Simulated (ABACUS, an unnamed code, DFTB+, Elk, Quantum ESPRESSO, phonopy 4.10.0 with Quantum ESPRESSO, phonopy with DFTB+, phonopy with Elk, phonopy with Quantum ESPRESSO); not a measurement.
# Sn (Fd-3m): zone-centre modes from displaced atoms, part 2 of 3

Wanted: relaxed cell and Γ modes of Sn (Fd-3m), from more than one program.

unnamed code; DFT PBE, scalar-relativistic, plane waves, PAW (first level; the others are named where they enter).

So far, highest optical zone-centre mode (no LO-TO term) (cm⁻¹): step 6 (linear response in the unnamed code) 173.

The database entry behind the starting cell differs from later determinations by our own check (about 0.3 % short, nanocrystals), so it need not match the best structure at ambient conditions.

### 7. The level's own cell, Quantum ESPRESSO PBE

A level has its own equilibrium cell, which is sought here; levels that aren't relaxed below take the first one's cell. Plane waves with GBRV ultrasoft potentials: the basis doesn't move with the atoms and converges with the cutoff.

This step: DFT PBE, plane waves, GBRV ultrasoft pseudopotentials (Quantum ESPRESSO 7.5).

relax.py

```python
import os
import numpy as np
from ase.io import read, write
from ase.calculators.espresso import Espresso, EspressoProfile
from ase.constraints import FixSymmetry
from ase.optimize import BFGS
from ase.filters import FrechetCellFilter

def calculator(label):
    return Espresso(profile=EspressoProfile(command='mpirun -n 2 pw.x -nk 2', pseudo_dir=os.path.abspath('pseudo')), directory=label,
                    pseudopotentials={'Sn': 'Sn.upf'}, kpts=(12, 12, 12),
                    input_data=dict(ecutwfc=54.0, ecutrho=324.0, occupations='smearing', smearing='fd', degauss=0.00735, conv_thr=1e-10,
                                    mixing_beta=0.7, electron_maxstep=200, tprnfor=True, tstress=True))

atoms = read('POSCAR')
atoms.set_constraint(FixSymmetry(atoms, symprec=1e-3))
atoms.calc = calculator('relax')
opt = BFGS(FrechetCellFilter(atoms), trajectory='relax.traj')
if not opt.run(fmax=0.002, steps=80):
    raise RuntimeError('relaxation not converged')
print('cell', atoms.cell.cellpar().round(4), 'volume per atom', round(atoms.get_volume() / len(atoms), 4))
```

POSCAR

```
Sn
 1.0000000000000000
    -3.3278355024071997    0.0000000000000000    3.3278355024071997
    -0.0000000000000000    3.3278355024071997    3.3278355024071997
    -3.3278355024071997    3.3278355024071997   -0.0000000000000000
 Sn 
   2
Direct
  0.5000000000000000  0.5000000000000000  0.5000000000000000
  0.2500000000000000  0.2500000000000000  0.2500000000000000
```

Run with:

```sh
python relax.py
```

What it wrote:

```text
[clock times left out]
Step          Energy          fmax
BFGS:    0    -4333.354465        0.257134
BFGS:    1    -4333.354444        0.210627
BFGS:    2    -4333.347301        0.001050
cell [ 4.6587  4.6587  4.6587 60.     60.     60.    ] volume per atom 35.7483
```

The steps of the relaxation:

| step | energy less that of the first step (eV) | volume (Å³) |
| --- | --- | --- |
| 1 | 0.0000 | 73.71 |
| 2 | 0.0000 | 73.30 |
| 3 | 0.0072 | 71.50 |

| conventional cell, symmetrised | before | after | change |
| --- | --- | --- | --- |
| a (Å) | 6.656 | 6.588 | -1.0 % |
| b (Å) | 6.656 | 6.588 | -1.0 % |
| c (Å) | 6.656 | 6.588 | -1.0 % |
| volume (Å³/atom) | 36.85 | 35.75 | -3.0 % |

Final coordinates:

```xyz
2
Lattice="-3.2942 0.0000 3.2942 0.0000 3.2942 3.2942 -3.2942 3.2942 0.0000" Properties=species:S:1:pos:R:3 pbc="T T T"
Sn   -3.2942    3.2942    3.2942
Sn   -1.6471    1.6471    1.6471
```

Numbers from this step:

```
volume per atom : 35.75 Å³
```

Its volume is 3.0 % below that of the first level. The energy was lower at 73.7 Å³ than at the end (71.5 Å³): at this cutoff Pulay stress pulls the cell too small.

### 8. Forces on displaced atoms, Quantum ESPRESSO PBE (own cell)

At the zone centre all cells move alike, so single atoms of the unit cell are moved, by 0.02 Å along the few directions that symmetry leaves unlike.

forces.py

```python
import os
import numpy as np
from ase.io import read, write
from ase.calculators.espresso import Espresso, EspressoProfile
from glob import glob

def calculator(label):
    return Espresso(profile=EspressoProfile(command='mpirun -n 2 pw.x -nk 2', pseudo_dir=os.path.abspath('pseudo')), directory=label,
                    pseudopotentials={'Sn': 'Sn.upf'}, kpts=(12, 12, 12),
                    input_data=dict(ecutwfc=40.0, ecutrho=240.0, occupations='smearing', smearing='fd', degauss=0.00735, conv_thr=1e-10,
                                    mixing_beta=0.7, electron_maxstep=200, tprnfor=True, tstress=False))

forces = []
for name in sorted(glob('POSCAR-*')):
    atoms = read(name, format='vasp')
    atoms.calc = calculator(name.replace('POSCAR', 'disp'))
    forces.append(atoms.get_forces())
    print(name, 'energy', round(atoms.get_potential_energy(), 6), 'eV  largest force', round(float(abs(forces[-1]).max()), 5), 'eV/A', flush=True)
np.save('forces.npy', np.array(forces))
```

POSCAR

```
Sn
 1.0000000000000000
    -3.2942126000000003    0.0000000000000000    3.2942125999999998
     0.0000000000000000    3.2942125999999976    3.2942125999999994
    -3.2942126000000003    3.2942125999999980    0.0000000000000000
 Sn 
   2
Direct
  0.5000000000000001  0.5000000000000000  0.4999999999999999
  0.2500000000000001  0.2500000000000000  0.2500000000000000
```

displace.py

```python
import phonopy
from phonopy.interface.calculator import read_crystal_structure, write_supercells_with_displacements

cell, info = read_crystal_structure('POSCAR', interface_mode='vasp')
ph = phonopy.Phonopy(cell, supercell_matrix=[1, 1, 1], primitive_matrix='P')
ph.generate_displacements(distance=0.02)
write_supercells_with_displacements('vasp', ph.supercell, ph.supercells_with_displacements)
ph.save('phonopy_disp.yaml')
print(len(ph.supercells_with_displacements), 'displaced supercells of', len(ph.supercell), 'atoms')
```

Run with:

```sh
python displace.py
python forces.py
```

What it wrote:

```text
POSCAR-001 energy -4333.100308 eV  largest force 0.10041 eV/A
```

The largest force component is 0.10 eV/Å. The forces are taken at 40 Ry, well under the cutoff of the relaxation, so they carry a larger basis error.

### 9. From forces to phonons, Quantum ESPRESSO PBE (own cell)

Forces over shifts give the constants, symmetry fills in the rest, and the drift of the forces is removed so that the acoustic modes vanish at Γ.

phonons.py

```python
import numpy as np
import phonopy

ph = phonopy.load('phonopy_disp.yaml', produce_fc=False, is_nac=False)
f = np.load('forces.npy')
ph.forces = f - f.mean(axis=1, keepdims=True)
ph.produce_force_constants()
ph.symmetrize_force_constants()
ph.run_qpoints([[0, 0, 0]])
print('THz', np.round(ph.qpoints.frequencies[0], 3))
ph.set_irreps([0, 0, 0], degeneracy_tolerance=0.05)
ph.show_irreps()
```

Run with:

```sh
python phonons.py
```

What it wrote:

```text
THz [-0.     0.     0.     5.407  5.407  5.407]

-------------------------------
  Irreducible representations
-------------------------------
q-point: [0. 0. 0.]
Point group: m-3m
Point group at q-point: m-3m

Original rotation matrices:

     1         2         3         4         5         6
 --------  --------  --------  --------  --------  --------
  1  0  0   1  1  1   0  1  0   0  0 -1   0  0  1  -1  0  0
  0  1  0   0  0 -1   1  0  0   1  1  1  -1 -1 -1   0 -1  0
  0  0  1  -1  0  0  -1 -1 -1   0 -1  0   1  0  0   1  1  1

     7         8         9        10        11        12
 --------  --------  --------  --------  --------  --------
 -1 -1 -1   0 -1  0   0  0  1  -1  0  0  -1 -1 -1   0 -1  0
  0  0  1  -1  0  0   0  1  0   0  0 -1   1  0  0   1  1  1
  0  1  0   0  0 -1  -1 -1 -1   0 -1  0   0  0  1  -1  0  0

    13        14        15        16        17        18
 --------  --------  --------  --------  --------  --------
  1  0  0   1  1  1   0  1  0   0  0 -1  -1 -1 -1   0 -1  0
 -1 -1 -1   0 -1  0   0  0  1  -1  0  0   0  1  0   0  0 -1
  0  1  0   0  0 -1   1  0  0   1  1  1   1  0  0   1  1  1

    19        20        21        22        23        24
 --------  --------  --------  --------  --------  --------
  0  0  1  -1  0  0   0  1  0   0  0 -1   1  0  0   1  1  1
  1  0  0   1  1  1  -1 -1 -1   0 -1  0   0  0  1  -1  0  0
  0  1  0   0  0 -1   0  0  1  -1  0  0  -1 -1 -1   0 -1  0

    25        26        27        28        29        30
 --------  --------  --------  --------  --------  --------
 -1  0  0  -1 -1 -1   0 -1  0   0  0  1   0  0 -1   1  0  0
  0 -1  0   0  0  1  -1  0  0  -1 -1 -1   1  1  1   0  1  0
  0  0 -1   1  0  0   1  1  1   0  1  0  -1  0  0  -1 -1 -1

    31        32        33        34        35        36
 --------  --------  --------  --------  --------  --------
  1  1  1   0  1  0   0  0 -1   1  0  0   1  1  1   0  1  0
[...]
37        38        39        40        41        42
 --------  --------  --------  --------  --------  --------
[...]
43        44        45        46        47        48
 --------  --------  --------  --------  --------  --------
[...]
Transformation matrix:

-0.500  0.000 -0.500
 0.000  0.500  0.500
 0.500  0.500  0.000

Rotation matrices after transformation matrix:

     E        C4       C4^2       C4       C4^2       C2
 --------  --------  --------  --------  --------  --------
[...]
C4^2       C2        C3        C2        C3        C4
 --------  --------  --------  --------  --------  --------
[...]
C3        C2        C3        C4        C3        C4
 --------  --------  --------  --------  --------  --------
[...]
C3        C2        C3        C2        C3        C4
 --------  --------  --------  --------  --------  --------
[...]
i        S4        sgh       S4        sgh       sgd
 --------  --------  --------  --------  --------  --------
[...]
sgh       sgd       S6        sgd       S6        S4
 --------  --------  --------  --------  --------  --------
[...]
0 -1  0  -1  0  0  -1  0  0   0  1  0   1  0  0   0 -1  0
  0  0  1   0  0  1   0 -1  0  -1  0  0   0  1  0   1  0  0

    S6        sgd       S6        S4        S6        S4
 --------  --------  --------  --------  --------  --------
  0  0  1   0  0  1   0  0  1   0  0  1   0 -1  0  -1  0  0
 -1  0  0   0  1  0   1  0  0   0 -1  0   0  0 -1   0  0 -1
  0  1  0   1  0  0   0 -1  0  -1  0  0  -1  0  0   0  1  0

    S6        sgd       S6        sgd       S6        S4
 --------  --------  --------  --------  --------  --------
  0  1  0   1  0  0   0  1  0   1  0  0   0 -1  0  -1  0  0
  0  0 -1   0  0 -1   0  0  1   0  0  1   0  0  1   0  0  1
  1  0  0   0 -1  0  -1  0  0   0  1  0   1  0  0   0 -1  0

Character table:

  1 (  -0.000): T1u
    ( 3,   0.0) ( 1,   0.0) ( 1, 180.0) ( 1,   0.0) ( 1, 180.0) ( 1, 180.0)
    ( 1, 180.0) ( 1, 180.0) ( 0,   0.0) ( 1, 180.0) ( 0,   0.0) ( 1,   0.0)
    ( 0,   0.0) ( 1, 180.0) ( 0,   0.0) ( 1,   0.0) ( 0,   0.0) ( 1,   0.0)
    ( 0,   0.0) ( 1, 180.0) ( 0,   0.0) ( 1, 180.0) ( 0,   0.0) ( 1,   0.0)
    ( 3, 180.0) ( 1, 180.0) ( 1,   0.0) ( 1, 180.0) ( 1,   0.0) ( 1,   0.0)
    ( 1,   0.0) ( 1,   0.0) ( 0,   0.0) ( 1,   0.0) ( 0,   0.0) ( 1, 180.0)
    ( 0,   0.0) ( 1,   0.0) ( 0,   0.0) ( 1, 180.0) ( 0,   0.0) ( 1, 180.0)
    ( 0,   0.0) ( 1,   0.0) ( 0,   0.0) ( 1,   0.0) ( 0,   0.0) ( 1, 180.0)

  4 (   5.407): T2g
    ( 3,   0.0) ( 1, 180.0) ( 1, 180.0) ( 1, 180.0) ( 1, 180.0) ( 1,   0.0)
    ( 1, 180.0) ( 1,   0.0) ( 0,   0.0) ( 1,   0.0) ( 0,   0.0) ( 1, 180.0)
    ( 0,   0.0) ( 1,   0.0) ( 0,   0.0) ( 1, 180.0) ( 0,   0.0) ( 1, 180.0)
    ( 0,   0.0) ( 1,   0.0) ( 0,   0.0) ( 1,   0.0) ( 0,   0.0) ( 1, 180.0)
    ( 3,   0.0) ( 1, 180.0) ( 1, 180.0) ( 1, 180.0) ( 1, 180.0) ( 1,   0.0)
    ( 1, 180.0) ( 1,   0.0) ( 0,   0.0) ( 1,   0.0) ( 0,   0.0) ( 1, 180.0)
    ( 0,   0.0) ( 1,   0.0) ( 0,   0.0) ( 1, 180.0) ( 0,   0.0) ( 1, 180.0)
    ( 0,   0.0) ( 1,   0.0) ( 0,   0.0) ( 1,   0.0) ( 0,   0.0) ( 1, 180.0)
```

Worked out from the results:

| Item | Value |
| --- | --- |
| highest optical zone-centre mode (no LO-TO term) | 180.4 cm⁻¹ |
| lowest optical zone-centre mode | 180.4 cm⁻¹ |

No LO-TO term; unit eigenvectors of the mass-weighted matrix. Modes at Γ:

| mode | frequency (cm⁻¹) | symmetry |
| --- | --- | --- |
| 1 | 0.0 | T1u |
| 2 | 0.0 | T1u |
| 3 | 0.0 | T1u |
| 4 | 180.4 | T2g |
| 5 | 180.4 | T2g |
| 6 | 180.4 | T2g |

The highest optical mode goes from 173 cm⁻¹ in the first level to 180 cm⁻¹, in a cell 3.0 % smaller, which alone would push it that way.

### 10. The two compared: unnamed-code PBE and Quantum ESPRESSO PBE GBRV ultrasoft 40 (own cell)

Both runs label their modes, so like is set beside like.

Numbers from this step:

```yaml
root_mean_square_difference: 7.4 cm⁻¹
largest_difference: 7.4 cm⁻¹
```

Optical modes, paired by symmetry label. Frequencies side by side, by row:

| q (reciprocal lattice) | mode | unnamed-code PBE (cm⁻¹) | Quantum ESPRESSO PBE GBRV ultrasoft 40 (own cell) (cm⁻¹) |
| --- | --- | --- | --- |
| 0 0 0 | 4 | 173 | 180.4 |
| 0 0 0 | 5 | 173 | 180.4 |
| 0 0 0 | 6 | 173 | 180.4 |

The largest difference on the solved modes is 7.4 cm⁻¹, 4.3 % of the first level's highest frequency, on a mode that goes from 173 to 180 cm⁻¹.

### 11. Forces on displaced atoms, ABACUS PBE

Plane waves with PseudoDojo NC potentials: the basis doesn't move with the atoms and converges with the cutoff.

This step: DFT PBE, scalar-relativistic, plane waves, PseudoDojo norm-conserving pseudopotentials (ABACUS 3.10.1).

forces.py

```python
import os
import numpy as np
from ase.io import read, write
import re
import subprocess
from ase.calculators.calculator import Calculator, all_changes
from ase.data import atomic_masses, atomic_numbers
from ase.units import Bohr, GPa
from glob import glob

INPUT = """INPUT_PARAMETERS
calculation scf
basis_type pw
dft_functional pbe
ecutwfc 64.0
pseudo_dir ../pseudo
smearing_method fd
smearing_sigma 0.00735
scf_thr 1e-10
scf_nmax 200
mixing_type broyden
mixing_beta 0.5
symmetry 1
cal_force 1
cal_stress 0
"""
KPT = "K_POINTS\n0\nGamma\n12 12 12 0 0 0\n"


class Abacus(Calculator):
    implemented_properties = ['energy', 'free_energy', 'forces', 'stress']

    def calculate(self, atoms=None, properties=None, system_changes=all_changes):
        super().calculate(atoms, properties, system_changes)
        a, d = self.atoms, self.directory
        elements = list(dict.fromkeys(a.symbols))
        stru = 'ATOMIC_SPECIES\n' + ''.join(f'{e} {atomic_masses[atomic_numbers[e]]:.4f} {e}.upf\n' for e in elements)
        stru += f'\nLATTICE_CONSTANT\n{1 / Bohr:.10f}\n\nLATTICE_VECTORS\n' + ''.join('%.10f %.10f %.10f\n' % tuple(v) for v in a.cell)
        stru += '\nATOMIC_POSITIONS\nDirect\n'
        for e in elements:
            x = a.get_scaled_positions(wrap=False)[a.symbols == e]
            stru += f'\n{e}\n0.0\n{len(x)}\n' + ''.join('%.10f %.10f %.10f 1 1 1\n' % tuple(v) for v in x)
        os.makedirs(d, exist_ok=True)
        for name, text in (('INPUT', INPUT), ('KPT', KPT), ('STRU', stru)):
            open(f'{d}/{name}', 'w').write(text)
        subprocess.run('abacus > abacus.out', shell=True, cwd=d, check=True)
        log = open(f'{d}/OUT.ABACUS/running_scf.log').read()
        if 'convergence has not been achieved' in log:
            raise RuntimeError('SCF not converged')
        rows = lambda head, n, k: np.array([l.split()[-3:] for l in log.split(head)[-1].split('\n') if len(l.split()) == k and re.search(r'\d\.\d', l)][:n], float)
        self.results['energy'] = self.results['free_energy'] = float(re.findall(r'!FINAL_ETOT_IS\s+(\S+)', log)[-1])
        self.results['forces'] = rows('TOTAL-FORCE (eV/Angstrom)', len(a), 4)
        if 'TOTAL-STRESS' in log:
            self.results['stress'] = -rows('TOTAL-STRESS (KBAR)', 3, 3).flat[[0, 4, 8, 5, 2, 1]] * 0.1 * GPa


def calculator(label):
    return Abacus(directory=label)

forces = []
for name in sorted(glob('POSCAR-*')):
    atoms = read(name, format='vasp')
    atoms.calc = calculator(name.replace('POSCAR', 'disp'))
    forces.append(atoms.get_forces())
    print(name, 'energy', round(atoms.get_potential_energy(), 6), 'eV  largest force', round(float(abs(forces[-1]).max()), 5), 'eV/A', flush=True)
np.save('forces.npy', np.array(forces))
```

POSCAR

```
Sn
 1.0000000000000000
    -3.3278355024071997    0.0000000000000000    3.3278355024071997
    -0.0000000000000000    3.3278355024071997    3.3278355024071997
    -3.3278355024071997    3.3278355024071997   -0.0000000000000000
 Sn 
   2
Direct
  0.5000000000000000  0.5000000000000000  0.5000000000000000
  0.2500000000000000  0.2500000000000000  0.2500000000000000
```

displace.py is that of step 8.

Run with:

```sh
python displace.py
OMP_NUM_THREADS=2 python forces.py
```

What it wrote:

```text
Info: Local MPI proc number: 1,OpenMP thread number: 2,Total thread number: 2,Local thread limit: 256
```

The run was cut off at its time limit.

The time allotted to this level ran out, so this level gives no phonons.

### 12. Forces on displaced atoms, Elk PBE

An all-electron basis needs no pseudopotential; its forces carry a basis error. Each shift is made both ways, which removes forces left at rest.

This step: DFT PBE, all-electron LAPW, scalar-relativistic valence (Elk 11.2.3 (patched)).

forces.py

```python
import os
import numpy as np
from ase.io import read, write
from ase.calculators.elk import ELK, ElkProfile
from glob import glob

def calculator(label):
    return ELK(profile=ElkProfile(command='elk', sppath=os.path.abspath('species') + '/'), directory=label, tasks=[0], xctype=20, ngridk=np.array((12, 12, 12)),
               rgkmax=7.0, gmaxvr=14.0, lmaxo=8, lmaxapw=10, stype=3, swidth=0.00367, epspot=1e-8, epsengy=1e-6, maxscl=200, mixtype=3, nempty=6)

forces = []
for name in sorted(glob('POSCAR-*')):
    atoms = read(name, format='vasp')
    atoms.calc = calculator(name.replace('POSCAR', 'disp'))
    forces.append(atoms.get_forces())
    print(name, 'energy', round(atoms.get_potential_energy(), 6), 'eV  largest force', round(float(abs(forces[-1]).max()), 5), 'eV/A', flush=True)
np.save('forces.npy', np.array(forces))
```

POSCAR is that of step 11.

Edit displace.py of step 11 so:

```diff
@@ -5,3 +5,3 @@
 ph = phonopy.Phonopy(cell, supercell_matrix=[1, 1, 1], primitive_matrix='P')
-ph.generate_displacements(distance=0.02)
+ph.generate_displacements(distance=0.03, is_plusminus=True)
 write_supercells_with_displacements('vasp', ph.supercell, ph.supercells_with_displacements)
```

What it wrote:

```text
POSCAR-001 energy -336282.475394 eV  largest force 0.14253 eV/A
POSCAR-002 energy -336282.475403 eV  largest force 0.1437 eV/A
```

Hardware: 2 threads.

The largest force component is 0.14 eV/Å.

[end of part 2 of 3]

[Host names and launcher messages were left out of these logs when they were recorded.]

[Logs are printed without paths, hosts, clocks, repeated set-up lines and the standing remarks that a program may print on its own settings, such as how far it seeks lower states.]

[Hosts, paths, dates, database ids (printed as entryN), source tags and the programs' standing remarks are cut or masked in the printed files.]
